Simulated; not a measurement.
# What Ca3GeO (Pm-3m) distorts into, part 3 of 3

Which phase does Ca3GeO (Pm-3m) fall into along its unstable mode, and how much energy does it gain?

DFT PBEsol, scalar-relativistic, plane waves, PAW; PAW set soft_1.

So far. Step 5 (Energy along the mode, all amplitudes (two of the runs …): The lowest of the steps tried is at 0.22 Å, 1.23 meV/atom below the parent; the bottom of the well need not coincide with a step. Step 7 (The new phase in its own primitive cell): The largest force component left is 0.042 meV/Å and the pressure is 0.001 GPa, within the tolerances set. The cell now holds 20.39 Å³/atom. The relaxed cell has a = 6.598, c = 9.368 Å (conventional setting).

### 8. Modes of the new phase

A relaxed structure may still be a saddle point, so its zone-centre modes are computed. No field response is asked, and the gap on the mesh is small against the smearing.

input.yaml

```yaml
crystal:
  lattice:
    - [-3.2988093533, 3.2988093533, 4.6840306893]
    - [3.2988093533, -3.2988093533, 4.6840306893]
    - [3.2988093533, 3.2988093533, -4.6840306893]
  atoms:
    - { symbol: Ca, position: [0.7754826536, 0.2754826536, 0.0509653072] }
    - { symbol: Ca, position: [0.2245173464, 0.7245173464, 0.9490346928] }
    - { symbol: Ca, position: [0.2754826536, 0.2245173464, 0.5] }
    - { symbol: Ca, position: [0.7245173464, 0.7754826536, 0.5] }
    - { symbol: Ca, position: [0.75, 0.75, 0.0] }
    - { symbol: Ca, position: [0.25, 0.25, 0.0] }
    - { symbol: Ge, position: [0.75, 0.25, 0.5] }
    - { symbol: Ge, position: [0.25, 0.75, 0.5] }
    - { symbol: O, position: [0.0, 0.0, 0.0] }
    - { symbol: O, position: [0.5, 0.5, 0.0] }
kpoints:
  mp_grid: { grid: [8, 8, 8] }
hamiltonian:
  xc: pbesol
  pseudopotentials: { kind: paw, paw: { folder: soft_1 }, xc_functional: pbe }
scf:
  occupations: { method: methfessel_paxton, width: 0.2 }
output:
  eigenvalues: true
phonons:
  method: dfpt
```

The run is started by

```sh
$ dft run input.yaml --threads 4 --pin off --max-ram 10240MiB --backend cpu --events-out ev --progress --plain --runs-dir out
```

Numbers of over 12 decimals in the logs are rounded to 6 here.

Log:

```text
[...]
Crystal: 10 atoms, lattice volume = 203.889 Å³
Basis set: ecut = 420 eV, 3967 PW (Γ), exchange–correlation on 96×96×96 points (8 copies of the dense FFT grid, shifted against one another)
Bands: 60, of which v1, the nominal top of the filled ones, is band 50 counted from 1 (49 counted from 0)
Symmetry: 16 space group operations
k-points: 260 of 512 (irreducible under 1 space group operation, time reversal used)
[...]
SCF iter   1: F=—  HF=-20407.503723 eV  |F-HF|=—  |Δ(HF+E_count)|=         —  Δρ=1.12e-1  dr2=2.67e1  ethr=3.10e-3  ⟨swp⟩=10.0  Hψ=68818  notcnv=0
[...]
SCF iter  14: F=-20402.339940 eV  HF=-20402.339940 eV  |F-HF|=0.00e0  |Δ(HF+E_count)|=    0.00e0  S|Δr|=    0.00e0  Δρ=4.10e-8  dr2=3.19e-12  ethr=1.00e-12  ⟨swp⟩=13.8  Hψ=78512  notcnv=0
SCF 1 converged in 14 iterations: F = -20402.339940 eV  dr2 = 3.19e-12
[...]
DFPT response loops at Γ: preconditioner auto → Kerker (q_TF=auto, 2.423 Å⁻¹) (partly filled bands, converged f_vac=0.000); β = 1.00, the filter's whole step (`scf.mixing.beta` (0.50) is not read by the response loops under this deck's `scf.mixing.preconditioner`; to damp them name `kerker` or `kerker_dos`, under which they read `scf.mixing.beta`, and type it under 1.00, their step now; both keys bind the ground state too); Broyden in place of MSR1
the response loops of the zone centre start from zero, take more passes and end by a threshold: the memory limit or budget leaves too little room for the subspace of the ground state's own states beside the solves, or none could be made (phonons.method)
SCF converged after 14 iterations
[...]
Free energy (F): -20402.339940 eV
[...]
Internal energy: -20402.340583 eV  (E = F + TS)
E sigma→0 (E₀):  -20402.340100 eV
Entropy (-TS):   0.000643 eV (0.064 meV/atom)
Fermi energy:    9.338390 eV
[...]
--- Band table (eV; the first three rows and the last of 260) ---
  k-point 0: bands = [... 46 lower, 7.8679, 9.3200, 9.3207, 9.3207, 9.3574, 9.3647, 10.1019, 10.1019, ... 6 higher]
  k-point 1: bands = [... 46 lower, 7.9008, 8.2920, 9.0604, 9.0693, 9.4815, 9.9435, 10.1482, 10.4728, ... 6 higher]
  k-point 2: bands = [... 46 lower, 7.4545, 8.0495, 8.7108, 8.7363, 9.8226, 10.2891, 10.4233, 10.7168, ... 6 higher]
  k-point 259: bands = [... 46 lower, 7.1434, 8.2249, 8.4889, 8.4889, 10.5204, 10.6876, 11.2612, 11.4393, ... 6 higher]
--- Phonons (Γ-DFPT): 8 representative perturbations + reference, on 260 of 512 k-points (Σ response iterations 68) ---
  k mesh reduced under 1 symmetry operation, with k and −k counted as one. Each operation leaves every solved perturbation unchanged. A smaller set is not used because it would not reduce the number of displacements times k-points to solve
  ASR residual: 4.240e-5 → 0.000e0 eV/Å²; symmetrization residual: 1.865e-5 eV/Å²
  ASR residual per site (eV/Å²): 1.52e-5 1.52e-5 1.52e-5 1.52e-5 1.53e-5 1.53e-5 2.69e-5 2.69e-5 4.24e-5 4.24e-5
  Γ frequencies (cm⁻¹): -11.10 -11.10 0.00 0.00 0.00 57.83 118.08 118.08 118.66 118.66 125.19 125.69 138.85 138.85 142.78 197.56 197.71 217.77 217.77 223.69 261.47 261.61 261.61 332.86 332.86 334.21 363.85 379.36 379.36 381.87
  non-analytic LO–TO correction: not included (Born effective charges unavailable; polar crystals: no LO–TO splitting at Γ)
```

The job ended after 23 min (4 threads of Intel Xeon Platinum 8488C (Sapphire Rapids), shared host; peak memory 6.8 GiB).

This step gave:

```
sum-rule residual before enforcement                    : 4.24e-5 eV/Å²
point group                                             : 4/mmm
highest optical mode at the zone centre (no LO-TO term) : 381.9 cm⁻¹
lowest optical zone-centre mode                         : -11.1 cm⁻¹
```

Patterns of degenerate modes are one choice out of their space. The modes at Γ (shares of kinetic energy by element, %) (negative means imaginary):

```tsv
mode	frequency (cm⁻¹)	symmetry	Ca %	Ge %	O %
1	-11.1	Eg	100	0	0
2	-11.1	Eg	100	0	0
3	0.0	acoustic	58	35	8
4	0.0	acoustic	58	35	8
5	0.0	acoustic	58	35	8
6	57.8	A1g	100	0	0
7	118.1	Eu	36	63	1
8	118.1	Eu	36	63	1
9	118.7	Eg	0	100	0
10	118.7	Eg	0	100	0
11	125.2	B2g	0	100	0
12	125.7	A2u	34	65	1
13	138.8	Eu	98	2	0
14	138.8	Eu	98	2	0
15	142.8	B1u	100	0	0
16	197.6	A2g	100	0	0
17	197.7	B1g	100	0	0
18	217.8	Eg	100	0	0
19	217.8	Eg	100	0	0
20	223.7	B2g	100	0	0
21	261.5	A2u	89	0	10
22	261.6	Eu	90	0	10
23	261.6	Eu	90	0	10
24	332.9	Eu	18	0	81
25	332.9	Eu	18	0	81
26	334.2	A2u	19	0	81
27	363.9	A2g	100	0	0
28	379.4	Eu	0	0	100
29	379.4	Eu	0	0	100
30	381.9	A1u	0	0	100
```

Displacements in mode 6 (57.8 cm⁻¹), the largest set to 1:
```
Ca1 -1.00 -1.00  0.00
Ca2  1.00  1.00  0.00
Ca3  1.00 -1.00  0.00
Ca4 -1.00  1.00  0.00
Ca5  0.00  0.00  0.00
Ca6  0.00  0.00  0.00
Ge7  0.00  0.00  0.00
Ge8  0.00  0.00  0.00
O9   0.00  0.00  0.00
O10  0.00  0.00  0.00
```

Displacements in mode 16 (197.6 cm⁻¹), the largest set to 1:
```
Ca1 -0.36  0.36  0.00
Ca2  0.36 -0.36  0.00
Ca3 -0.36 -0.36  0.00
Ca4  0.36  0.36  0.00
Ca5  0.00  0.00 -1.00
Ca6  0.00  0.00  1.00
Ge7  0.00  0.00  0.00
Ge8  0.00  0.00  0.00
O9   0.00  0.00  0.00
O10  0.00  0.00  0.00
```

Before it was imposed, the acoustic sum rule was missed by 4.2e-5 eV/Å². Small misses are needed for a sound result but don't prove that mesh and cutoff are converged. The lowest optical mode is imaginary, 11.1i cm⁻¹, so the energy falls along it.

### 9. Summary of results

```yaml
unstable_mode_of_the_parent: q = (-0.5, -0.5, -0.5), 40i cm⁻¹
depth_at_the_lowest_point_sampled: 1.23 meV/atom
largest_atomic_shift_at_that_point: 0.22 Å
space_group_reached_within_0p01_a: I4/mcm
energy_gained_over_the_parent_first_relaxation_on_the_mesh_of_the_frozen_mode: 1.32 meV/atom
volume_per_atom_phase_reached: 20.4 Å³
gap_on_the_k_mesh_phase_reached: 0.0366 eV
lowest_optical_zone_centre_mode_phase_reached: -11.1 cm⁻¹
highest_optical_mode_at_the_zone_centre_no_lo_to_term_phase_reached: 382 cm⁻¹
```

What this shows: Along this mode the structure falls into I4/mcm, 1.32 meV/atom below the parent. At the parent's cell the well is 1.232 meV/atom deep on the steps tried, with its lowest point at a shift of 0.22 Å. Relaxing atoms and cell changes the gain by +0.09 meV/atom against the lowest step (energies at zero smearing). The new phase still has an imaginary mode at the zone centre of its cell, so it is a saddle point on the way to a lower structure. Of the 4 patterns followed to their end from this parent, this one ends 0.105 meV/atom above the lowest, R-3c. Another end point lies within 1 meV/atom; how such a difference moves with mesh and cutoff was not tested. Each path keeps the symmetry of its pattern, so a lower phase may lie along a pattern not tried. With no gap, or one that is small against the smearing, the frequencies hang on the k mesh and the smearing, most of all near Kohn anomalies. The PAW files were made for PBE and serve the other functionals too.

[Logs are printed without paths, hosts, clocks, repeated set-up lines and the standing remarks that a program may print on its own settings, such as how far it seeks lower states.]

[Hosts, paths, dates, database ids (printed as entryN), source tags and the programs' standing remarks are cut or masked in the printed files.]
